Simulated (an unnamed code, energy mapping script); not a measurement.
# NiI2: J from the energies of magnetic orders

Wanted: the magnetic order of NiI2, its couplings and an estimate of its ordering temperature, by PBE+U (6 eV).

Main program and level: unnamed code; PBE with U = 6 eV on Ni d, ortho-atomic projectors; plane waves, U on orthogonalised atomic orbitals unless named otherwise, collinear spin, no spin–orbit coupling.

Report form: the programs' logs are mostly left out.

The database entry behind the starting cell differs from later determinations by our own check (an axis about 0.9 % short against later determinations), so it need not match the best structure at ambient conditions.

## 1. Set-up

Symmetry: R-3m, No. 166, trigonal system. Conventional cell: a = 3.892 Å, b = 3.892 Å, c = 19.634 Å, α = 90.00°, β = 90.00°, γ = 120.00°. Nearest to Ni lie 6 I at 2.78 Å. Nearest to I lie 3 Ni at 2.78 Å. Farther neighbours and most contacts between anions are not listed.

As a file:

```cif
data_structure
_symmetry_space_group_name_H-M 'P 1'
_symmetry_Int_Tables_number 1
_cell_length_a 6.9197
_cell_length_b 6.9197
_cell_length_c 6.9197
_cell_angle_alpha 32.667
_cell_angle_beta 32.667
_cell_angle_gamma 32.667
_cell_volume 85.85
loop_
_atom_site_label
_atom_site_type_symbol
_atom_site_fract_x
_atom_site_fract_y
_atom_site_fract_z
_atom_site_occupancy
Ni1 Ni 0.00000 0.00000 0.00000 1
I2 I 0.25000 0.25000 0.25000 1
I3 I 0.75000 0.75000 0.75000 1
```

A Hubbard U penalises fractional filling of the shell. It raises the cost of virtual hops to the neighbours, so couplings that rest on such hops usually weaken.

## 2. Probe run

One run in the crystal's own cell, under PBE with U = 5.4 eV on Ni d, ortho-atomic projectors, shows which elements keep a moment. Transition or f elements with 0.3 μB or more enter the spin model; moments induced on other atoms do not.

input.yaml

```yaml
crystal:
  lattice:
    - [1.946, 1.123523624, 6.544666667]
    - [-1.946, 1.123523624, 6.544666667]
    - [0.0, -2.247047248, 6.544666667]
  atoms:
    - { symbol: Ni, position: [0.0, 0.0, 0.0], spin: 2.0 }
    - { symbol: I, position: [0.25, 0.25, 0.25] }
    - { symbol: I, position: [0.75, 0.75, 0.75] }
magnetization:
  spin_polarized: true
kpoints:
  mp_grid: { grid: [8, 8, 8] }
hamiltonian:
  xc: pbe
  hubbard:
    sites: [{ species: Ni, l: d, u_eff: 5.4 }]
    projectors: ortho-atomic
scf:
  occupations: { method: fermi_dirac, width: 0.05 }
output:
  eigenvalues: true
```

On the command line:

```console
> dft run input.yaml --threads 4 --pin off --max-ram 8192MiB --backend cpu --events-out ev --progress --plain --runs-dir out
```

The job ended after 32 s (4 threads of Arm Neoverse V1, shared host; peak memory 1.4 GiB; 2 min of CPU time).

Spin moment in the sphere by atom:

```csv
atom,spin moment in the sphere (μB)
Ni1,1.50
I2,0.16
I3,0.16
```

The run ends ferromagnetic; Ni carries the moments.

## 3. One set of occupation matrices for all orders

A corrected shell can settle in several orbital fillings. One parallel run, with an occupation width a fifth wider than the orders use, therefore is to supply the occupation matrices. All orders start from them.

Edit input.yaml of step 2 so:

```diff
@@ -16,6 +16,6 @@
   hubbard:
-    sites: [{ species: Ni, l: d, u_eff: 5.4 }]
+    sites: [{ species: Ni, l: d, u_eff: 6.0 }]
     projectors: ortho-atomic
 scf:
-  occupations: { method: fermi_dirac, width: 0.05 }
+  occupations: { method: fermi_dirac, width: 0.06 }
 output:
```

Run time: 31 s. Hardware: 4 threads; peak memory 1.4 GiB.

This step gave:

```
final state                       : ferromagnetic
electrons in the corrected shells : 8.496 e
largest moment                    : 1.528 μB
```

## 4. Parallel start in cell A (6 atoms)

Each cell gets its own parallel run on the same mesh, so that most of the mesh error cancels in the differences.

input.yaml

```yaml
crystal:
  lattice:
    - [-1.946, 3.370570872, 0.0]
    - [-5.838, -3.370570872, 0.0]
    - [1.946, 1.123523624, 6.544666667]
  atoms:
    - { symbol: Ni, position: [0.5, 0.5, 0.0], spin: 2.0 }
    - { symbol: Ni, position: [0.0, 0.0, 0.0], spin: 2.0 }
    - { symbol: I, position: [0.5, 0.75, 0.75] }
    - { symbol: I, position: [0.0, 0.25, 0.75] }
    - { symbol: I, position: [0.5, 0.25, 0.25] }
    - { symbol: I, position: [0.0, 0.75, 0.25] }
magnetization:
  spin_polarized: true
kpoints:
  mp_grid: { grid: [7, 4, 4] }
hamiltonian:
  xc: pbe
  hubbard:
    sites:
      - { species: Ni, l: d, u_eff: 6.0 }
      - { site: 0, l: d, u_eff: 6.0, starting_ns: [{ spin: up, occupation_matrix: ni1_major }, { spin: down, occupation_matrix: ni1_minor }] }
      - { site: 1, l: d, u_eff: 6.0, starting_ns: [{ spin: up, occupation_matrix: ni1_major }, { spin: down, occupation_matrix: ni1_minor }] }
    projectors: ortho-atomic
    occupation_matrices:
      ni1_major:
        matrix:
          - [0.997, 0.0, 0.0, 0.0, 0.0]
          - [0.0, 0.998, 0.0, 0.0, 0.0]
          - [0.0, 0.0, 0.998, 0.0, 0.0]
          - [0.0, 0.0, 0.0, 0.997, 0.0]
          - [0.0, 0.0, 0.0, 0.0, 0.997]
      ni1_minor:
        matrix:
          - [0.995, 0.0, 0.0, 0.0, 0.0]
          - [0.0, 0.493, 0.0, 0.0, 0.34]
          - [0.0, 0.0, 0.493, 0.34, 0.0]
          - [0.0, 0.0, 0.34, 0.764, 0.0]
          - [0.0, 0.34, 0.0, 0.0, 0.764]
scf:
  occupations: { method: fermi_dirac, width: 0.05 }
output:
  eigenvalues: true
  write_density: true
  write_potential: true
  elf: true
  volumetric_format: npy
```

Elapsed: 28 s, on 4 threads; peak memory 1 GiB; 1.8 min of CPU time.

Spin moment in the sphere by atom:

```csv
atom,spin moment in the sphere (μB)
Ni1,1.53
Ni2,1.53
I3,0.15
I4,0.15
I5,0.15
I6,0.15
```

The run ends ferromagnetic.

Spin density in the bc plane at fractional x = 0.000, with atoms of Ni and I within 0.2 Å of it.

Ten even steps from '0' (0.0 e/Å³) to '9' (4.6 e/Å³), each cell a mean:
```
5200000000000000003
0000000000000000000
0000000000000000000
0000000000000000000
0000000000000000000
0000000000000000000
0000000000000000000
0000000000000000000
0000000000000000000
0000000000000000000
0000000000000000000
0000000000000000000
0000000000000000000
0000000000000000000
0000000000000000000
0000000000000000000
0000000000000000000
2100000000000000001
9200000000000000005
```
Columns run along b (6.7 Å), rows up along c (6.9 Å). Atoms in or near the plane, at fractional coordinates: Ni at (0.00, 0.00), I at (0.25, 0.75), I at (0.75, 0.25).

ELF in the bc plane at fractional x = 0.000, with atoms of Ni and I within 0.2 Å of it. It is the smooth field of the valence electrons, not physical close to the nuclei.

Values, 10 rows by 16 columns, each cell a mean:
```
0.37 0.17 0.29 0.52 0.58 0.59 0.57 0.40 0.14 0.06 0.06 0.07 0.11 0.16 0.28 0.43
0.20 0.49 0.67 0.52 0.38 0.47 0.61 0.63 0.25 0.03 0.03 0.06 0.11 0.13 0.15 0.18
0.47 0.69 0.54 0.28 0.32 0.44 0.65 0.59 0.14 0.03 0.04 0.07 0.09 0.08 0.07 0.11
0.54 0.72 0.66 0.58 0.62 0.71 0.65 0.27 0.03 0.02 0.03 0.04 0.04 0.03 0.02 0.10
0.18 0.49 0.65 0.65 0.55 0.37 0.14 0.02 0.01 0.01 0.03 0.08 0.15 0.21 0.16 0.08
0.13 0.05 0.08 0.07 0.04 0.02 0.02 0.01 0.02 0.15 0.44 0.64 0.71 0.73 0.70 0.48
0.28 0.04 0.03 0.05 0.05 0.04 0.03 0.02 0.18 0.61 0.70 0.57 0.44 0.53 0.67 0.70
0.19 0.10 0.10 0.11 0.08 0.05 0.03 0.06 0.44 0.66 0.53 0.27 0.30 0.43 0.67 0.59
0.22 0.21 0.15 0.13 0.08 0.03 0.02 0.10 0.46 0.65 0.58 0.50 0.56 0.65 0.50 0.20
0.56 0.38 0.21 0.14 0.13 0.14 0.12 0.10 0.19 0.39 0.49 0.49 0.44 0.27 0.18 0.36
```
Columns run along b (6.7 Å), rows up along c (6.9 Å). Atoms in or near the plane, at fractional coordinates: Ni at (0.00, 0.00), I at (0.25, 0.75), I at (0.75, 0.25).

## 5. Order 2: compensated +−, cell A of 6 atoms

This order reverses 4 of the 6 neighbours at 3.89 Å, 4 of the 6 neighbours at 6.74 Å and 4 of the 6 neighbours at 6.92 Å, counted for an average magnetic atom.

Edit input.yaml of step 4 so:

```diff
@@ -7,3 +7,3 @@
     - { symbol: Ni, position: [0.5, 0.5, 0.0], spin: 2.0 }
-    - { symbol: Ni, position: [0.0, 0.0, 0.0], spin: 2.0 }
+    - { symbol: Ni, position: [0.0, 0.0, 0.0], spin: -2.0 }
     - { symbol: I, position: [0.5, 0.75, 0.75] }
@@ -22,3 +22,3 @@
       - { site: 0, l: d, u_eff: 6.0, starting_ns: [{ spin: up, occupation_matrix: ni1_major }, { spin: down, occupation_matrix: ni1_minor }] }
-      - { site: 1, l: d, u_eff: 6.0, starting_ns: [{ spin: up, occupation_matrix: ni1_major }, { spin: down, occupation_matrix: ni1_minor }] }
+      - { site: 1, l: d, u_eff: 6.0, starting_ns: [{ spin: up, occupation_matrix: ni1_minor }, { spin: down, occupation_matrix: ni1_major }] }
     projectors: ortho-atomic
```

It took 29 s on 4 threads; peak memory 1 GiB.

Spin moment in the sphere by atom:

```csv
atom,spin moment in the sphere (μB)
Ni1,1.53
Ni2,-1.53
I3,-0.05
I4,0.05
I5,-0.05
I6,0.05
```

The run ends antiferromagnetic, 7.14 meV a magnetic atom above the parallel order of its cell.

Spin density in the bc plane at fractional x = 0.000, with atoms of Ni and I within 0.2 Å of it.

Ten even steps from '_' (-4.6 e/Å³) to '@' (0.0 e/Å³), each cell a mean:
```
==##@@@@@@@@@@@@@@@@@@@@@@@@@@@@@@@@**
@@@@@@@@@@@@@@@@@@@@@@@@@@@@@@@@@@@@@@
@@@@@@@@@@@@@@@@@@@@@@@@@@@@@@@@@@@@@@
@@@@@@@@@@@@@@@@@@@@@@@@@@@@@@@@@@@@@@
@@@@@@@@@@@@@@@@@@@@@@@@@@@@@@@@@@@@@@
@@@@@@@@@@@@@@@@@@@@@@@@@@@@@@@@@@@@@@
@@@@@@@@@@@@@@@@@@@@@@@@@@@@@@@@@@@@@@
@@@@@@@@@@@@@@@@@@@@@@@@@@@@@@@@@@@@@@
@@@@@@@@@@@@@@@@@@@@@@@@@@@@@@@@@@@@@@
@@@@@@@@@@@@@@@@@@@@@@@@@@@@@@@@@@@@@@
@@@@@@@@@@@@@@@@@@@@@@@@@@@@@@@@@@@@@@
@@@@@@@@@@@@@@@@@@@@@@@@@@@@@@@@@@@@@@
@@@@@@@@@@@@@@@@@@@@@@@@@@@@@@@@@@@@@@
@@@@@@@@@@@@@@@@@@@@@@@@@@@@@@@@@@@@@@
@@@@@@@@@@@@@@@@@@@@@@@@@@@@@@@@@@@@@@
@@@@@@@@@@@@@@@@@@@@@@@@@@@@@@@@@@@@@@
@@@@@@@@@@@@@@@@@@@@@@@@@@@@@@@@@@@@@@
##%%@@@@@@@@@@@@@@@@@@@@@@@@@@@@@@@@##
__##@@@@@@@@@@@@@@@@@@@@@@@@@@@@@@@@==
```
Columns run along b (6.7 Å), rows up along c (6.9 Å). Atoms in or near the plane, at fractional coordinates: Ni at (0.00, 0.00), I at (0.25, 0.75), I at (0.75, 0.25).

ELF in the bc plane at fractional x = 0.000, with atoms of Ni and I within 0.2 Å of it. It is the smooth field of the valence electrons, not physical close to the nuclei.

Ten even steps from '0' (0.01) to '9' (0.76), each cell a mean:
```
6313577642101111246
3137877874100011234
1388766786100011122
3797434786100011111
5985345885000011111
6985347883000000001
7988789961000000001
5999999620000000000
1589975200000001110
0134310000001367752
1000000000026999996
3000000000169988998
4000000000489755789
3000100001787443688
2111110002886344797
1211100003887547883
3321100002787778831
5532100001478887313
8631122211234542136
```
Columns run along b (6.7 Å), rows up along c (6.9 Å). Atoms in or near the plane, at fractional coordinates: Ni at (0.00, 0.00), I at (0.25, 0.75), I at (0.75, 0.25).

## 6. Order 3: parallel, cell B of 9 atoms

The parallel order again, as the reference for this cell.

input.yaml

```yaml
crystal:
  lattice:
    - [-5.838, -3.370570872, 0.0]
    - [-5.838, 3.370570872, 0.0]
    - [-1.946, -1.123523624, -6.544666667]
  atoms:
    - { symbol: Ni, position: [0.666666667, 0.666666667, 0.0], spin: 2.0 }
    - { symbol: Ni, position: [0.333333333, 0.333333333, 0.0], spin: 2.0 }
    - { symbol: Ni, position: [0.0, 0.0, 0.0], spin: 2.0 }
    - { symbol: I, position: [0.916666667, 0.666666667, 0.25] }
    - { symbol: I, position: [0.583333333, 0.333333333, 0.25] }
    - { symbol: I, position: [0.25, 0.0, 0.25] }
    - { symbol: I, position: [0.416666667, 0.666666667, 0.75] }
    - { symbol: I, position: [0.083333333, 0.333333333, 0.75] }
    - { symbol: I, position: [0.75, 0.0, 0.75] }
magnetization:
  spin_polarized: true
kpoints:
  mp_grid: { grid: [5, 5, 4] }
hamiltonian:
  xc: pbe
  hubbard:
    sites:
      - { species: Ni, l: d, u_eff: 6.0 }
      - { site: 0, l: d, u_eff: 6.0, starting_ns: [{ spin: up, occupation_matrix: ni1_major }, { spin: down, occupation_matrix: ni1_minor }] }
      - { site: 1, l: d, u_eff: 6.0, starting_ns: [{ spin: up, occupation_matrix: ni1_major }, { spin: down, occupation_matrix: ni1_minor }] }
      - { site: 2, l: d, u_eff: 6.0, starting_ns: [{ spin: up, occupation_matrix: ni1_major }, { spin: down, occupation_matrix: ni1_minor }] }
    projectors: ortho-atomic
    occupation_matrices:
      ni1_major:
        matrix:
          - [0.997, 0.0, 0.0, 0.0, 0.0]
          - [0.0, 0.998, 0.0, 0.0, 0.0]
          - [0.0, 0.0, 0.998, 0.0, 0.0]
          - [0.0, 0.0, 0.0, 0.997, 0.0]
          - [0.0, 0.0, 0.0, 0.0, 0.997]
      ni1_minor:
        matrix:
          - [0.995, 0.0, 0.0, 0.0, 0.0]
          - [0.0, 0.493, 0.0, 0.0, 0.34]
          - [0.0, 0.0, 0.493, 0.34, 0.0]
          - [0.0, 0.0, 0.34, 0.764, 0.0]
          - [0.0, 0.34, 0.0, 0.0, 0.764]
scf:
  occupations: { method: fermi_dirac, width: 0.05 }
output:
  eigenvalues: true
```

Elapsed: 37 s, on 4 threads; peak memory 1.7 GiB; 2.4 min of CPU time.

The run ends ferromagnetic. For each magnetic atom its energy differs from the parallel run of the first cell by -0.32 meV, an error that one common reference would have brought in.

## 7. Uncompensated ++− start in cell B (9 atoms)

This order reverses 4 of the 6 neighbours at 3.89 Å, 0 of the 6 neighbours at 6.74 Å and 2.67 of the 6 neighbours at 6.92 Å, counted for an average magnetic atom.

Edit input.yaml of step 6 so:

```diff
@@ -8,3 +8,3 @@
     - { symbol: Ni, position: [0.333333333, 0.333333333, 0.0], spin: 2.0 }
-    - { symbol: Ni, position: [0.0, 0.0, 0.0], spin: 2.0 }
+    - { symbol: Ni, position: [0.0, 0.0, 0.0], spin: -2.0 }
     - { symbol: I, position: [0.916666667, 0.666666667, 0.25] }
@@ -26,3 +26,3 @@
       - { site: 1, l: d, u_eff: 6.0, starting_ns: [{ spin: up, occupation_matrix: ni1_major }, { spin: down, occupation_matrix: ni1_minor }] }
-      - { site: 2, l: d, u_eff: 6.0, starting_ns: [{ spin: up, occupation_matrix: ni1_major }, { spin: down, occupation_matrix: ni1_minor }] }
+      - { site: 2, l: d, u_eff: 6.0, starting_ns: [{ spin: up, occupation_matrix: ni1_minor }, { spin: down, occupation_matrix: ni1_major }] }
     projectors: ortho-atomic
```

The job ended after 43 s (4 threads; peak memory 1.7 GiB; 2.8 min of CPU time).

The run ends ferrimagnetic, 4.88 meV a magnetic atom below the parallel order of its cell.

## 8. Run 5 (parallel; cell C, 6 atoms)

A new cell needs its own zero of energy.

input.yaml

```yaml
crystal:
  lattice:
    - [1.946, -3.370570872, 0.0]
    - [3.892, 0.0, 0.0]
    - [1.946, -1.123523624, 13.089333334]
  atoms:
    - { symbol: Ni, position: [0.0, 0.0, 0.0], spin: 2.0 }
    - { symbol: Ni, position: [0.5, 0.5, 0.5], spin: 2.0 }
    - { symbol: I, position: [0.875, 0.875, 0.375] }
    - { symbol: I, position: [0.375, 0.375, 0.875] }
    - { symbol: I, position: [0.625, 0.625, 0.125] }
    - { symbol: I, position: [0.125, 0.125, 0.625] }
magnetization:
  spin_polarized: true
kpoints:
  mp_grid: { grid: [8, 8, 8] }
hamiltonian:
  xc: pbe
  hubbard:
    sites:
      - { species: Ni, l: d, u_eff: 6.0 }
      - { site: 0, l: d, u_eff: 6.0, starting_ns: [{ spin: up, occupation_matrix: ni1_major }, { spin: down, occupation_matrix: ni1_minor }] }
      - { site: 1, l: d, u_eff: 6.0, starting_ns: [{ spin: up, occupation_matrix: ni1_major }, { spin: down, occupation_matrix: ni1_minor }] }
    projectors: ortho-atomic
    occupation_matrices:
      ni1_major:
        matrix:
          - [0.997, 0.0, 0.0, 0.0, 0.0]
          - [0.0, 0.998, 0.0, 0.0, 0.0]
          - [0.0, 0.0, 0.998, 0.0, 0.0]
          - [0.0, 0.0, 0.0, 0.997, 0.0]
          - [0.0, 0.0, 0.0, 0.0, 0.997]
      ni1_minor:
        matrix:
          - [0.995, 0.0, 0.0, 0.0, 0.0]
          - [0.0, 0.493, 0.0, 0.0, 0.34]
          - [0.0, 0.0, 0.493, 0.34, 0.0]
          - [0.0, 0.0, 0.34, 0.764, 0.0]
          - [0.0, 0.34, 0.0, 0.0, 0.764]
scf:
  occupations: { method: fermi_dirac, width: 0.05 }
output:
  eigenvalues: true
```

It took 34 s on 4 threads; peak memory 1.4 GiB.

The run ends ferromagnetic. For each magnetic atom its energy differs from the parallel run of the first cell by -0.08 meV, an error that one common reference would have brought in.

## 9. Order 6: compensated +−, cell C of 6 atoms

This order reverses 0 of the 6 neighbours at 3.89 Å, 0 of the 6 neighbours at 6.74 Å and 6 of the 6 neighbours at 6.92 Å, counted for an average magnetic atom.

Edit input.yaml of step 8 so:

```diff
@@ -7,3 +7,3 @@
     - { symbol: Ni, position: [0.0, 0.0, 0.0], spin: 2.0 }
-    - { symbol: Ni, position: [0.5, 0.5, 0.5], spin: 2.0 }
+    - { symbol: Ni, position: [0.5, 0.5, 0.5], spin: -2.0 }
     - { symbol: I, position: [0.875, 0.875, 0.375] }
@@ -22,3 +22,3 @@
       - { site: 0, l: d, u_eff: 6.0, starting_ns: [{ spin: up, occupation_matrix: ni1_major }, { spin: down, occupation_matrix: ni1_minor }] }
-      - { site: 1, l: d, u_eff: 6.0, starting_ns: [{ spin: up, occupation_matrix: ni1_major }, { spin: down, occupation_matrix: ni1_minor }] }
+      - { site: 1, l: d, u_eff: 6.0, starting_ns: [{ spin: up, occupation_matrix: ni1_minor }, { spin: down, occupation_matrix: ni1_major }] }
     projectors: ortho-atomic
```

Wall time 35 s (4 threads); peak memory 1.4 GiB; 2.3 min of CPU time.

The run ends antiferromagnetic, 12.33 meV a magnetic atom below the parallel order of its cell.

## 10. Parallel start in cell D (6 atoms)

This run holds the same structure in another cell (b 3.892 → 6.741 Å, c 13.281 → 6.920 Å, α 81.6 → 99.3°, β 81.6 → 106.3°, γ 60.0 → 90.0°).

input.yaml

```yaml
crystal:
  lattice:
    - [-3.892, 0.0, 0.0]
    - [0.0, 6.741141744, 0.0]
    - [1.946, -1.123523624, -6.544666667]
  atoms:
    - { symbol: Ni, position: [0.0, 0.0, 0.0], spin: 2.0 }
    - { symbol: Ni, position: [0.5, 0.5, 0.0], spin: 2.0 }
    - { symbol: I, position: [0.625, 0.875, 0.25] }
    - { symbol: I, position: [0.125, 0.375, 0.25] }
    - { symbol: I, position: [0.875, 0.625, 0.75] }
    - { symbol: I, position: [0.375, 0.125, 0.75] }
magnetization:
  spin_polarized: true
kpoints:
  mp_grid: { grid: [7, 4, 7] }
hamiltonian:
  xc: pbe
  hubbard:
    sites:
      - { species: Ni, l: d, u_eff: 6.0 }
      - { site: 0, l: d, u_eff: 6.0, starting_ns: [{ spin: up, occupation_matrix: ni1_major }, { spin: down, occupation_matrix: ni1_minor }] }
      - { site: 1, l: d, u_eff: 6.0, starting_ns: [{ spin: up, occupation_matrix: ni1_major }, { spin: down, occupation_matrix: ni1_minor }] }
    projectors: ortho-atomic
    occupation_matrices:
      ni1_major:
        matrix:
          - [0.997, 0.0, 0.0, 0.0, 0.0]
          - [0.0, 0.998, 0.0, 0.0, 0.0]
          - [0.0, 0.0, 0.998, 0.0, 0.0]
          - [0.0, 0.0, 0.0, 0.997, 0.0]
          - [0.0, 0.0, 0.0, 0.0, 0.997]
      ni1_minor:
        matrix:
          - [0.995, 0.0, 0.0, 0.0, 0.0]
          - [0.0, 0.493, 0.0, 0.0, 0.34]
          - [0.0, 0.0, 0.493, 0.34, 0.0]
          - [0.0, 0.0, 0.34, 0.764, 0.0]
          - [0.0, 0.34, 0.0, 0.0, 0.764]
scf:
  occupations: { method: fermi_dirac, width: 0.05 }
output:
  eigenvalues: true
```

Wall time 38 s (4 threads); peak memory 1.3 GiB.

The run ends ferromagnetic. For each magnetic atom its energy differs from the parallel run of the first cell by -0.05 meV, an error that one common reference would have brought in.

(Part 1 of 2 ends here.)

[Logs and program files are shortened in this print: banners, set-up blocks, solver, clock and traceback lines can be left out without a mark of their own.]

[Logs are printed without paths, hosts, clocks, repeated set-up lines and the standing remarks that a program may print on its own settings, such as how far it seeks lower states.]

[Hosts, paths, dates, database ids (printed as entryN), source tags and the programs' standing remarks are cut or masked in the printed files.]

[Where a cell is said to come from a database of computed structures, the database is the Materials Project.]
